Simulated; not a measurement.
# H_i (bond centre, by Br) (0) in a 60-atom cell of Na3BrO (Pm-3m)

One charge state (0) of a hydrogen interstitial in Na3BrO (Pm-3m), run in a cell of 60 host atoms with 1 H put in.

Main program and level: unnamed code; plane-wave PAW DFT, PBEsol; relaxation and single points of a defect supercell.

### Step 1. Starting point

The cell holds 61 atoms: 36 Na, 12 Br, 12 O and 1 H. Cell: a = 10.156 Å, b = 12.847 Å, c = 9.084 Å, α = 90.0°, β = 90.0°, γ = 108.4°. It derives from Na3BrO (space group Pm-3m). Nearest the centre at fractional (0.750, 0.625, 0.375): H61 at 0.00 Å, Br57 at 1.60 Å, Na36 at 1.61 Å, Na32 at 2.78 Å, Na24 at 2.78 Å, Na52 at 2.78 Å, Na33 at 2.78 Å, O15 at 2.78 Å.

Structure file:

```xyz
61
Lattice="9.0841 4.5420 0.0000 -9.0841 9.0841 0.0000 0.0000 0.0000 9.0841" Properties=species:S:1:pos:R:3 pbc="T T T"
Na    0.0000    2.2710    2.2710
Na    4.5420    2.2710    2.2710
Na    4.5420    6.8130    2.2710
Na   -2.2710    4.5420    2.2710
Na    2.2710    4.5420    2.2710
Na    6.8130    4.5420    2.2710
Na   -2.2710    2.2710    0.0000
Na    2.2710    2.2710    0.0000
Na    2.2710    6.8130    0.0000
Br    0.0000    0.0000    0.0000
Br    0.0000    4.5420    0.0000
Br    4.5420    4.5420    0.0000
O    -2.2710    2.2710    2.2710
O     2.2710    2.2710    2.2710
O     2.2710    6.8130    2.2710
Na    0.0000    2.2710    6.8130
Na    4.5420    2.2710    6.8130
Na    4.5420    6.8130    6.8130
Na   -2.2710    4.5420    6.8130
Na    2.2710    4.5420    6.8130
Na    6.8130    4.5420    6.8130
Na   -2.2710    2.2710    4.5420
Na    2.2710    2.2710    4.5420
Na    2.2710    6.8130    4.5420
Br    0.0000    0.0000    4.5420
Br    0.0000    4.5420    4.5420
Br    4.5420    4.5420    4.5420
O    -2.2710    2.2710    6.8130
O     2.2710    2.2710    6.8130
O     2.2710    6.8130    6.8130
Na   -4.5420    6.8130    2.2710
Na    0.0000    6.8130    2.2710
Na    0.0000   11.3551    2.2710
Na   -6.8130    9.0841    2.2710
Na   -2.2710    9.0841    2.2710
Na    2.2710    9.0841    2.2710
Na   -6.8130    6.8130    0.0000
Na   -2.2710    6.8130    0.0000
Na   -2.2710   11.3551    0.0000
Br   -4.5420    4.5420    0.0000
Br   -4.5420    9.0841    0.0000
Br    0.0000    9.0841    0.0000
O    -6.8130    6.8130    2.2710
O    -2.2710    6.8130    2.2710
O    -2.2710   11.3551    2.2710
Na   -4.5420    6.8130    6.8130
Na    0.0000    6.8130    6.8130
Na    0.0000   11.3551    6.8130
Na   -6.8130    9.0841    6.8130
Na   -2.2710    9.0841    6.8130
Na    2.2710    9.0841    6.8130
Na   -6.8130    6.8130    4.5420
Na   -2.2710    6.8130    4.5420
Na   -2.2710   11.3551    4.5420
Br   -4.5420    4.5420    4.5420
Br   -4.5420    9.0841    4.5420
Br    0.0000    9.0841    4.5420
O    -6.8130    6.8130    6.8130
O    -2.2710    6.8130    6.8130
O    -2.2710   11.3551    6.8130
H     1.1336    9.0841    3.4084
```

Screening for the image-charge correction: ε∞ = 3.26, ε0 = 9.40, from a response run on this crystal (DFPT, PBEsol) at that run's own cell.

The cell's shortest repeat is 9.1 Å.

The total moment is held at 1 μB.

### Step 2. Relaxation, PBEsol

Each atom starts 0.05 Å or so off its site in a random direction. Forces are taken at one point at (¼, ¼, ¼). The electron count is odd, so at least one spin is unpaired; this run locks the moment at 1 μB.

q0_M1.relax/input.yaml

```yaml
crystal:
  lattice:
    - [9.08406599, 4.54203299, 0.0]
    - [-4.54203299, 4.54203299, 0.0]
    - [0.0, 0.0, 4.54203299]
  atoms:
    - { symbol: Na, position: [0.16666667, 0.33333333, 0.5] }
    - { symbol: Na, position: [0.5, 0.0, 0.5] }
    - { symbol: Na, position: [0.83333333, 0.66666667, 0.5] }
    - { symbol: Na, position: [0.16666667, 0.83333333, 0.5] }
    - { symbol: Na, position: [0.5, 0.5, 0.5] }
    - { symbol: Na, position: [0.83333333, 0.16666667, 0.5] }
    - { symbol: Na, position: [0.0, 0.5, 0.0] }
    - { symbol: Na, position: [0.33333333, 0.16666667, 0.0] }
    - { symbol: Na, position: [0.66666667, 0.83333333, 0.0] }
    - { symbol: Br, position: [0.0, 0.0, 0.0] }
    - { symbol: Br, position: [0.33333333, 0.66666667, 0.0] }
    - { symbol: Br, position: [0.66666667, 0.33333333, 0.0] }
    - { symbol: O, position: [0.0, 0.5, 0.5] }
    - { symbol: O, position: [0.33333333, 0.16666667, 0.5] }
    - { symbol: O, position: [0.66666667, 0.83333333, 0.5] }
  supercell: [1, 2, 2]
  defects:
    - { interstitial: { symbol: H, position: [0.749859, 0.62507, 0.375211] } }
basis:
  ecutwfc: 420
  xc_grid: 2
hamiltonian:
  xc: pbesol
kpoints:
  mp_grid: { grid: [1, 1, 1], shift: [0.25, 0.25, 0.25] }
magnetization:
  spin_polarized: true
  initial_magnetization: 1
  spin_locking: { lock_magnetization: hard }
scf:
  occupations: { method: fixed }
  max_iter: 80
output:
  forces: true
  charged_corrections: { epsilon: 3.26, static_epsilon: 9.4 }
relax:
  f_tol: 0.02
  max_steps: 80
  random_displacement: { amplitude: 0.05, seed: 884 }
checkpoint:
  write: "../q0_M1.relax.run"
  compress: false
  write_wavefunctions: true
  write_every: 100000
```

Started as:

```
$ dft run input.yaml --threads 4 --pin off --max-ram 7536MiB --backend cpu --events-out ev --progress --plain --runs-dir out
```

Numbers of over 12 decimals in the logs are rounded to 6 here.

The program printed:

```text
[... repeated set-up lines and file paths are left out, and long positions are rounded to six places ...]
Engine: dft, aarch64-unknown-linux-gnu
Pseudopotentials: kind: paw
Pseudopotential: Na, paw, valence charge 9, recommended cutoff 420 eV (normal), Na.paw
Pseudopotential: Br, paw, valence charge 7, recommended cutoff 420 eV (normal), Br.paw
Pseudopotential: O, paw, valence charge 6, recommended cutoff 420 eV (normal), O.paw
Pseudopotential: H, paw, valence charge 1, recommended cutoff 420 eV (normal), H.paw
Functional definition: PBEsol
  exchange = pbesol_x
  correlation = pbesol_c
Crystal: 61 atoms, lattice volume = 1124.429 Å³
Basis set: ecut = 420 eV, 22007 PW (Γ), exchange–correlation on 144×180×128 points (8 copies of the dense FFT grid, shifted against one another)
Bands: 302, of which v1, the nominal top of the filled ones, is band 241 counted from 1 (240 counted from 0)
Symmetry: 1 space group operations
k-points: 1
Non-local potential: Na, projectors of the file, l = 0: 3, l = 1: 2, l = 2: 1
Non-local potential: Br, projectors of the file, l = 0: 2, l = 1: 2, l = 2: 2
Non-local potential: O, projectors of the file, l = 0: 2, l = 1: 2, l = 2: 1
Non-local potential: H, projectors of the file, l = 0: 2, l = 1: 1
PAW form: soft (Blöchl's): semilocal exchange-correlation on the pseudo side does not see the compensation charge
PAW frozen core: Na, regenerated for the run's functional, and the local potential with it (the file was generated under x = pbe(κ = 0.804, μ = 0.219515), c = pbe(β = 0.066725))
PAW frozen core: Br, regenerated for the run's functional, and the local potential with it (the file was generated under x = pbe(κ = 0.804, μ = 0.219515), c = pbe(β = 0.066725))
PAW frozen core: O, regenerated for the run's functional, and the local potential with it (the file was generated under x = pbe(κ = 0.804, μ = 0.219515), c = pbe(β = 0.066725))
PAW one-centre angular grid: Na, 110 points (default); XC on 64 Gauss nodes
PAW one-centre angular grid: Br, 110 points (default); XC on 64 Gauss nodes
PAW one-centre angular grid: O, 110 points (default); XC on 64 Gauss nodes
PAW one-centre angular grid: H, 110 points (default); XC on 64 Gauss nodes
Initial density: superposition of atomic densities (chi_scale 0.1, normalization cell, long waves kept (reshape's long-wave potential 0.03 eV rms))
Starting moments: Σ|m| = 1 μB on 61 of 61 sites
Initial wavefunctions: pseudopotential atomic-orbital guess
Functional: x = pbesol(κ = 0.804, μ = 0.123457), c = pbesol(β = 0.046)
SCF iter   1: F=—  HF=-92792.946630 eV  |F-HF|=—  |Δ(HF+E_count)|=         —  Δρ=3.73e-2 (↑3.52e-2 ↓3.73e-2)  dr2=6.85e1  dr2_m=4.45e-2  M=1.000 μB ∫|m|=1.003 μB  β_m=0.30  ethr=3.10e-3  ⟨swp⟩=5.0  Hψ=1974  notcnv=0  defer=116
preconditioner: auto → Resta (q_TF=auto, 2.368 Å⁻¹)  ε∞=4.1  [insulator: Δε(μ)=0.575 eV  Ē_g=7.534 eV  n_scr=252 (ndim 8)  ℏωp=13.3 eV  f_vac=0.000  ε∞_Penn≈4.1]
spin=Collinear: Resta preconditioning applied to the charge; magnetization (m = ρ↑ − ρ↓) channel mixes plain (no charge-response kernel on spin).
SCF iter   2: F=—  HF=-92776.349606 eV  |F-HF|=—  |Δ(HF+E_count)|=    1.66e1  Δρ=2.24e-2 (↑2.10e-2 ↓2.24e-2)  dr2=3.04e1  dr2_m=4.77e-2  M=1.000 μB ∫|m|=1.011 μB  β_m=0.54  ethr=3.10e-3  ⟨swp⟩=3.0  Hψ=1132  notcnv=0  defer=116
SCF iter   3: F=—  HF=-92764.320583 eV  |F-HF|=—  |Δ(HF+E_count)|=    1.20e1  Δρ=7.09e-3 (↑7.09e-3 ↓7.09e-3)  dr2=2.89e0  dr2_m=1.14e-2  M=1.000 μB ∫|m|=1.033 μB  β_m=0.65  ethr=3.10e-3  ⟨swp⟩=3.0  Hψ=912  notcnv=0  defer=119
SCF iter   4: F=—  HF=-92763.499340 eV  |F-HF|=—  |Δ(HF+E_count)|=   8.21e-1  Δρ=4.79e-3 (↑4.73e-3 ↓4.79e-3)  dr2=1.43e0  dr2_m=1.65e-3  M=1.000 μB ∫|m|=1.043 μB  β_m=0.62  ethr=6.00e-4  ⟨swp⟩=2.0  Hψ=839  notcnv=0  defer=119
SCF iter   5: F=—  HF=-92763.219029 eV  |F-HF|=—  |Δ(HF+E_count)|=   2.80e-1  Δρ=1.22e-3 (↑1.16e-3 ↓1.22e-3)  dr2=6.59e-2  dr2_m=1.36e-4  M=1.000 μB ∫|m|=1.049 μB  β_m=0.78  ethr=2.97e-4  ⟨swp⟩=2.0  Hψ=655  notcnv=0  defer=119
SCF iter   6: F=—  HF=-92763.239871 eV  |F-HF|=—  |Δ(HF+E_count)|=   2.08e-2  Δρ=5.57e-4 (↑5.56e-4 ↓5.57e-4)  dr2=1.24e-2  dr2_m=7.37e-5  M=1.000 μB ∫|m|=1.047 μB  β_m=0.74  ethr=1.37e-5  ⟨swp⟩=2.5  Hψ=843  notcnv=0  defer=119
SCF iter   7: F=—  HF=-92763.241571 eV  |F-HF|=—  |Δ(HF+E_count)|=   1.70e-3  Δρ=3.57e-4 (↑3.57e-4 ↓3.51e-4)  dr2=5.30e-3  dr2_m=1.84e-5  M=1.000 μB ∫|m|=1.047 μB  β_m=0.62  ethr=2.58e-6  ⟨swp⟩=2.0  Hψ=663  notcnv=0  defer=119
SCF iter   8: F=—  HF=-92763.241882 eV  |F-HF|=—  |Δ(HF+E_count)|=   3.11e-4  Δρ=6.80e-5 (↑6.80e-5 ↓6.35e-5)  dr2=1.94e-4  dr2_m=3.92e-6  M=1.000 μB ∫|m|=1.047 μB  β_m=0.73  ethr=1.10e-6  ⟨swp⟩=2.0  Hψ=663  notcnv=0  defer=119
SCF iter   9: F=—  HF=-92763.242130 eV  |F-HF|=—  |Δ(HF+E_count)|=   2.48e-4  Δρ=2.39e-5 (↑2.38e-5 ↓2.39e-5)  dr2=2.64e-5  dr2_m=2.37e-7  M=1.000 μB ∫|m|=1.047 μB  β_m=0.85  ethr=4.04e-8  ⟨swp⟩=2.0  Hψ=683  notcnv=0  defer=119
SCF iter  10: F=—  HF=-92763.242163 eV  |F-HF|=—  |Δ(HF+E_count)|=   3.35e-5  Δρ=2.77e-5 (↑2.70e-5 ↓2.77e-5)  dr2=3.10e-5  dr2_m=7.33e-9  M=1.000 μB ∫|m|=1.047 μB  β_m=0.63  ethr=2.08e-9  ⟨swp⟩=4.0  Hψ=1649  notcnv=0
SCF iter  11: F=-92763.242159 eV  HF=-92763.242159 eV  |F-HF|=4.53e-7  |Δ(HF+E_count)|=   4.77e-6  Δρ=3.16e-6 (↑3.16e-6 ↓2.93e-6)  dr2=3.47e-7  dr2_m=6.36e-9  M=1.000 μB ∫|m|=1.047 μB  ethr=2.08e-9  ⟨swp⟩=2.0  Hψ=1466  notcnv=0
SCF 1 converged in 11 iterations: F = -92763.242159 eV  dr2 = 3.47e-7
  greatest PAW one-centre occupation: 1.000 electrons in one spin orbital (limit 2), on the Na atom at site 35 (counted from 0), in its partial waves of l = 1
relax step   1: F+E_penalty+E_count = -92763.24215916 eV  Δ(F+E_penalty+E_count) = +0.000e0 eV  max|allowed force component| = 2.502e0 eV/Å  Δτ_max = 0.0000 Å  (11 SCF iters, dr2 threshold 1.00e-5 eV, accepted)
[... the SCF cycles and remarks between the steps are left out from here to the last step ...]
relax step   2: F+E_penalty+E_count = -92764.16995886 eV  Δ(F+E_penalty+E_count) = -9.278e-1 eV  max|allowed force component| = 1.461e0 eV/Å  Δτ_max = 0.1974 Å  (7 SCF iters, dr2 threshold 1.00e-4 eV, accepted)
relax step   3: F+E_penalty+E_count = -92764.61317749 eV  Δ(F+E_penalty+E_count) = -4.432e-1 eV  max|allowed force component| = 6.013e-1 eV/Å  Δτ_max = 0.1948 Å  (6 SCF iters, dr2 threshold 1.00e-4 eV, accepted)
relax step   4: F+E_penalty+E_count = -92764.79210441 eV  Δ(F+E_penalty+E_count) = -1.789e-1 eV  max|allowed force component| = 9.637e-2 eV/Å  Δτ_max = 0.1946 Å  (8 SCF iters, dr2 threshold 6.13e-5 eV, accepted)
[...]
relax step   9: F+E_penalty+E_count = -92764.96008734 eV  Δ(F+E_penalty+E_count) = -2.698e-2 eV  max|allowed force component| = 5.541e-2 eV/Å  Δτ_max = 0.1981 Å  (9 SCF iters, dr2 threshold 1.85e-6 eV, accepted)
relax step  10: F+E_penalty+E_count = -92764.97783019 eV  Δ(F+E_penalty+E_count) = -1.774e-2 eV  max|allowed force component| = 5.009e-2 eV/Å  Δτ_max = 0.1954 Å  (9 SCF iters, dr2 threshold 1.83e-6 eV, accepted)
relax step  11: F+E_penalty+E_count = -92764.98874058 eV  Δ(F+E_penalty+E_count) = -1.091e-2 eV  max|allowed force component| = 1.154e-2 eV/Å  Δτ_max = 0.1280 Å  (8 SCF iters, dr2 threshold 2.05e-6 eV, accepted)
relax step  12: F+E_penalty+E_count = -92764.98874072 eV  Δ(F+E_penalty+E_count) = -1.340e-7 eV  max|allowed force component| = 1.151e-2 eV/Å  Δτ_max = 0.0000 Å  (4 SCF iters, accepted)
SCF iter   1: F=—  HF=-92764.981206 eV  |F-HF|=—  |Δ(HF+E_count)|=         —  Δρ=1.05e-3 (↑1.05e-3 ↓8.61e-4)  dr2=1.24e-2  dr2_m=5.29e-3  M=1.000 μB ∫|m|=1.094 μB  β_m=0.30  ethr=3.24e-5  ⟨swp⟩=5.0  Hψ=1053  notcnv=0  defer=119
SCF iter   2: F=—  HF=-92764.984444 eV  |F-HF|=—  |Δ(HF+E_count)|=   3.24e-3  Δρ=7.79e-4 (↑7.79e-4 ↓5.86e-4)  dr2=5.61e-3  dr2_m=2.82e-3  M=1.000 μB ∫|m|=1.094 μB  β_m=0.60  ethr=2.58e-6  ⟨swp⟩=2.5  Hψ=790  notcnv=0  defer=119
SCF iter   3: F=—  HF=-92764.989566 eV  |F-HF|=—  |Δ(HF+E_count)|=   5.12e-3  Δρ=4.10e-4 (↑3.31e-4 ↓4.10e-4)  dr2=5.69e-3  dr2_m=1.57e-4  M=1.000 μB ∫|m|=1.093 μB  β_m=0.48  ethr=1.17e-6  ⟨swp⟩=2.5  Hψ=979  notcnv=0  defer=119
SCF iter   4: F=—  HF=-92764.988806 eV  |F-HF|=—  |Δ(HF+E_count)|=   7.60e-4  Δρ=5.29e-5 (↑5.29e-5 ↓3.60e-5)  dr2=5.07e-5  dr2_m=8.79e-6  M=1.000 μB ∫|m|=1.093 μB  β_m=0.56  ethr=1.17e-6  ⟨swp⟩=2.0  Hψ=660  notcnv=0  defer=119
SCF iter   5: F=—  HF=-92764.989590 eV  |F-HF|=—  |Δ(HF+E_count)|=   7.85e-4  Δρ=2.14e-5 (↑2.14e-5 ↓1.68e-5)  dr2=1.04e-5  dr2_m=1.10e-6  M=1.000 μB ∫|m|=1.093 μB  β_m=0.63  ethr=1.05e-8  ⟨swp⟩=2.0  Hψ=716  notcnv=0  defer=115
SCF iter   6: F=—  HF=-92764.989594 eV  |F-HF|=—  |Δ(HF+E_count)|=   3.63e-6  Δρ=1.49e-5 (↑1.36e-5 ↓1.49e-5)  dr2=8.50e-6  dr2_m=1.38e-7  M=1.000 μB ∫|m|=1.093 μB  β_m=0.53  ethr=2.16e-9  ⟨swp⟩=2.0  Hψ=670  notcnv=0  defer=115
SCF iter   7: F=—  HF=-92764.989593 eV  |F-HF|=—  |Δ(HF+E_count)|=   1.08e-6  Δρ=2.43e-6 (↑2.43e-6 ↓2.22e-6)  dr2=1.40e-7  dr2_m=2.15e-8  M=1.000 μB ∫|m|=1.093 μB  β_m=0.63  ethr=1.77e-9  ⟨swp⟩=2.0  Hψ=658  notcnv=0  defer=115
iter 8 did not close the SCF: its close was put off for a magnetic moment that had not settled (scf_convergence_deferred on its scf_iter line)
SCF iter   8: F=-92764.989593 eV  HF=-92764.989593 eV  |F-HF|=5.79e-8  |Δ(HF+E_count)|=   1.00e-7  Δρ=1.58e-6 (↑1.42e-6 ↓1.58e-6)  dr2=8.55e-8  dr2_m=3.51e-9  M=1.000 μB ∫|m|=1.093 μB  β_m=0.56  ethr=2.08e-11  ⟨swp⟩=4.0  Hψ=1548  notcnv=0
iter 9 did not close the SCF: its close was put off for a magnetic moment that had not settled (scf_convergence_deferred on its scf_iter line)
SCF iter   9: F=-92764.989593 eV  HF=-92764.989593 eV  |F-HF|=5.38e-10  |Δ(HF+E_count)|=   4.32e-9  Δρ=5.98e-7 (↑5.98e-7 ↓5.72e-7)  dr2=8.99e-9  dr2_m=1.33e-9  M=1.000 μB ∫|m|=1.093 μB  β_m=0.61  ethr=1.78e-11  ⟨swp⟩=1.0  Hψ=1270  notcnv=0
SCF iter  10: F=-92764.989593 eV  HF=-92764.989593 eV  |F-HF|=2.91e-10  |Δ(HF+E_count)|=   4.02e-9  Δρ=1.77e-7 (↑1.73e-7 ↓1.77e-7)  dr2=6.04e-10  dr2_m=1.78e-10  M=1.000 μB ∫|m|=1.093 μB  ethr=1.87e-12  ⟨swp⟩=1.0  Hψ=1318  notcnv=0
SCF 13 converged in 10 iterations: F = -92764.989593 eV  dr2 = 6.04e-10
relax step  13: F+E_penalty+E_count = -92764.98959296 eV  Δ(F+E_penalty+E_count) = -8.522e-4 eV  max|allowed force component| = 1.104e-2 eV/Å  Δτ_max = 0.0779 Å  (10 SCF iters, accepted)
NSCF: frozen V_eff on 1 k-points
the band table was solved once a step of the walk had ended and its energy, with any forces and stress, was formed, with the checks that follow a solve (2480 applications of the Hamiltonian). They found nothing against the state; [...]
SCF converged after 10 iterations
Stability checked in part: among states of this total moment the steps that led to this state did not find it unstable. No probe was made; neither looks for a lower state of another moment (fixed_total_moment; see scf.lower_state_search)
Magnetization: 1.0000 μB (241.0000 up, 240.0000 down)
Absolute magnetization: 1.0904 μB (∫|ρ↑−ρ↓|, with the PAW one-centre terms)
Spin contamination: 0.0034 ħ² per cell (⟨S²⟩ above its minimum at these occupations)
Per-site moments (μB) at R_I (Å): [(-1.9432634384293136e-5, 0.933414), (-2.8958870202044805e-6, 0.933294), (-0.000140572, 0.937621), [... 58 left out ...]
Free energy (F): -92764.989593 eV
Harris-Foulkes:  -92764.989593 eV  (|F-HF|=2.91e-10)
Internal energy: -92764.989593 eV  (E = F + TS)
E sigma→0 (E₀):  -92764.989593 eV
Fermi energy:    3.478996 (↑ 3.462355, ↓ 3.478996) eV
--- Per-component energies (eV) ---
  E_band       = -7582.308612
  E_kinetic    = 8076.922809
  E_local      = -53803.057656  (includes V_loc(G=0)·N_el)
  E_nonlocal   = 5607.364013
  E_hartree    = 19347.139425
  E_xc         = -5429.209793
  E_vxc        = -4200.807801  (∫ρ·V_xc dr)
  E_paw        = -37377.616619  (= ΣΔE_a)
  E_vpaw       = -1957.035706  (= ΣTr[D̂ρ^β])
  E_aug_tail   = 0.027486  (compensation charges beyond the density's cutoff)
  E_ewald      = -29190.058933
  E_core_change = 3.499675  (= ΣΔE_core)
  E_smearing   = -0.000000  (= −TS)
  E_closure    = 0.000000  (closes the sum)
  Σ components = -92764.989593   (vs F -92764.989593, Δ=0.00e0)
--- Forces (eV/Å), atoms counted from 1 ---
  atom   1  Na    -0.00003043    -0.00061205     0.00129436
  atom   2  Na    -0.00012309    -0.00036850     0.00071582
  [... 12 atoms left out ...]
  atom  15  O      0.00153244    -0.00334551    -0.00148432
  [... 8 atoms left out ...]
  atom  24  Na    -0.00210661     0.00551292    -0.00271335
  [... 7 atoms left out ...]
  atom  32  Na     0.00398008     0.00466586    -0.00074352
  atom  33  Na     0.00360182    -0.00458527     0.00084578
  [... 2 atoms left out ...]
  atom  36  Na    -0.00144690    -0.00021168     0.00306760
  [... 6 atoms left out ...]
  atom  43  O     -0.00006884     0.00232210    -0.00131656
  [... 7 atoms left out ...]
  atom  51  Na    -0.00657658     0.00090749     0.01104050
  atom  52  Na    -0.00206872    -0.00367942    -0.00173227
  [... 4 atoms left out ...]
  atom  57  Br    -0.01020797     0.00100110    -0.00783793
  [... 3 atoms left out ...]
  atom  61  H      0.00229148     0.00060059    -0.01001431
  max |Σ_I F_I| component: 3.01e-4 eV/Å
--- Band table (eV) ---
  k-point 0 ↑: bands = ["-46.4130", "-46.4117", "-46.4059", "-46.4050", [... 294 left out ...] "11.2604", "11.2746", "11.2852", "11.3195"]
  k-point 0 ↓: bands = ["-46.4124", "-46.4112", "-46.4060", "-46.4051", [... 294 left out ...] "11.2749", "11.2766", "11.2901", "11.3244"]
--- Relaxed structure (13 steps of the walk, 13 accepted, 0 SCFs on fresh bases) ---
  F+E_penalty+E_count = -92764.98959296 eV   max|allowed force component| = 1.104e-2 eV/Å
  atoms:
    - { symbol: Na, position: [0.165109, 0.166597, 0.247220] }
    - { symbol: Na, position: [0.498770, 0.002086, 0.246427] }
    [... 12 atoms left out ...]
    - { symbol: O, position: [0.665643, 0.417611, 0.247788] }
    [... 8 atoms left out ...]
    - { symbol: Na, position: [0.663868, 0.415072, 0.497927] }
    [... 7 atoms left out ...]
    - { symbol: Na, position: [0.499823, 0.502697, 0.248772] }
    - { symbol: Na, position: [0.830083, 0.834165, 0.249681] }
    [... 2 atoms left out ...]
    - { symbol: Na, position: [0.831971, 0.584323, 0.245364] }
    [... 6 atoms left out ...]
    - { symbol: O, position: [-0.001872, 0.751065, 0.247731] }
    [... 7 atoms left out ...]
    - { symbol: Na, position: [0.832463, 0.584005, 0.750295] }
    - { symbol: Na, position: [0.000830, 0.752816, 0.497832] }
    [... 4 atoms left out ...]
    - { symbol: Br, position: [0.647325, 0.677490, 0.498428] }
    [... 3 atoms left out ...]
    - { symbol: H, position: [0.830246, 0.584857, 0.498752] }
```

Elapsed: 6.5 min, on 4 threads of Arm Neoverse V2, shared host; peak memory 3.5 GiB; 26 min of CPU time.

Relaxation path:

```csv
step,energy less that of the first step (eV),largest force component (eV/Å)
1,0.0000,2.5022
2,-0.9278,1.4605
3,-1.3710,0.6013
4,-1.5499,0.0964
5,-1.5905,0.1072
6,-1.6279,0.0829
7,-1.6597,0.0722
8,-1.6909,0.0558
9,-1.7179,0.0554
10,-1.7357,0.0501
11,-1.7466,0.0115
12,-1.7466,0.0115
13,-1.7474,0.0110
```

The atoms that moved most (Å, from the sites as typed, ahead of the random displacement, the mean shift of all atoms taken out):

```csv
atom,dx,dy,dz,length
H61,1.099,-0.003,1.123,1.571
Br57,-0.271,0.008,-0.013,0.271
Br55,0.228,-0.008,-0.021,0.229
Na54,-0.058,0.002,-0.020,0.061
Na35,-0.055,0.002,-0.021,0.059
Br56,-0.055,-0.005,-0.018,0.058
Na50,-0.053,0.002,-0.017,0.056
Na48,-0.032,-0.014,-0.038,0.052
```

The largest force component ends at 0.0110 eV/Å, within the tolerance of 0.02 eV/Å. The energy fell by 1.75 eV, counted from the randomly displaced start.

Neighbours of H61 at the end:

```csv
atom,distance (Å)
Na51,2.285
Na24,2.298
Na52,2.301
Na36,2.302
Br57,2.503
Br55,2.538
O30,3.204
O58,3.208
O15,3.215
O43,3.219
```

[end of part 1 of 2]

[Logs are printed without paths, hosts, clocks, repeated set-up lines and the standing remarks that a program may print on its own settings, such as how far it seeks lower states.]

[Hosts, paths, dates, database ids (printed as entryN), source tags and the programs' standing remarks are cut or masked in the printed files.]

[A defect's name tells the site on which it was built; relaxed atoms can leave that site.]

[For some hosts the program warned that the k-mesh of the response run may be too coarse for force constants and the static dielectric constant; such warnings are not shown here.]
